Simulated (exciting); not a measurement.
The Cl K edge of atom 2 in RbCl, space group Pm-3m, with 8 Rb at 3.24 Å (cubic, site symmetry m-3m), was computed at 2 levels: exchange and screened direct term (singlet BSE) and independent particles. Common settings: exciting, all-electron LAPW+lo, LDA, 4×4×4 shifted k points, 25 conduction bands, |G+q| up to 3 bohr⁻¹, full RPA screening with nempty = 48, Lorentzian half width 0.45 eV.

Energy from the Kohn–Sham onset, core level to the lowest empty state found on the meshes used; all runs on one relative scale:

```
E (eV)  run 1  run 2
  -4.0   0.02   0.06
  -3.5   0.02   0.08
  -3.0   0.03   0.10
  -2.5   0.03   0.13
  -2.0   0.04   0.19
  -1.5   0.04   0.29
  -1.0   0.05   0.53
  -0.5   0.07   1.20
   0.0   0.10   2.60
   0.5   0.16   2.71
   1.0   0.27   2.10
   1.5   0.46   1.93
   2.0   0.68   1.87
   2.5   0.76   1.82
   3.0   0.85   1.62
   3.5   0.96   1.17
   4.0   1.14   0.89
   4.5   1.52   0.66
   5.0   1.90   0.48
   5.5   1.89   0.41
   6.0   1.44   0.34
   6.5   1.05   0.29
   7.0   0.76   0.31
   7.5   0.49   0.45
   8.0   0.42   0.66
   8.5   0.44   0.62
   9.0   0.55   0.43
   9.5   0.75   0.38
  10.0   0.67   0.45
  10.5   0.50   0.48
  11.0   0.54   0.52
  11.5   0.53   0.57
  12.0   0.53   0.62
  12.5   0.51   0.59
  13.0   0.58   0.67
  13.5   0.55   0.69
  14.0   0.63   0.68
  14.5   0.70   0.56
  15.0   0.80   0.50
  15.5   0.73   0.56
  16.0   0.62   0.67
  16.5   0.64   0.75
  17.0   0.73   0.67
  17.5   0.86   0.59
  18.0   0.97   0.48
  18.5   1.00   0.46
  19.0   0.88   0.48
  19.5   0.84   0.40
  20.0   0.91   0.33
  20.5   0.84   0.31
```

**Question.** Which run is which, and why?

Run 1: independent particles; highest local maximum in the window at 5.1 eV. Run 2: exchange and screened direct term (singlet BSE); highest local maximum in the window at 0.2 eV. The attractive direct term pulls weight down: the curves pass 0.44 at 1.5 and -1.1 eV in the order of the runs. Fine structure above the first lines is partly noise of the 64-point mesh.

Wall times in the study that this comes from, which may hold more runs than are used here (exciting, LDA, LAPW, RbCl, 2 atoms, k-mesh 4×4×4), on shared hosts:

| run | empty bands | hardware | runs | wall time |
| --- | --- | --- | --- | --- |
| SCF | – | 2 MPI ranks of Arm Neoverse V2 | 2 | 10 to 12 s each |
| core-level BSE | 25 | 2 MPI ranks of Arm Neoverse V2 | 1 | 14 min |
| independent-particle core spectrum, from stored matrix elements | 25 | 2 threads of Arm Neoverse V2 | 1 | 1.5 s |

Each time is that of one step. Some steps read the files of earlier runs, which need not all be listed here.

[Banner, clock and machine lines of the logs are left out without a mark of their own.]

[Logs are printed without paths, hosts, clocks, repeated set-up lines and the standing remarks that a program may print on its own settings, such as how far it seeks lower states.]

[Hosts, paths, dates, database ids (printed as entryN), source tags and the programs' standing remarks are cut or masked in the printed files.]
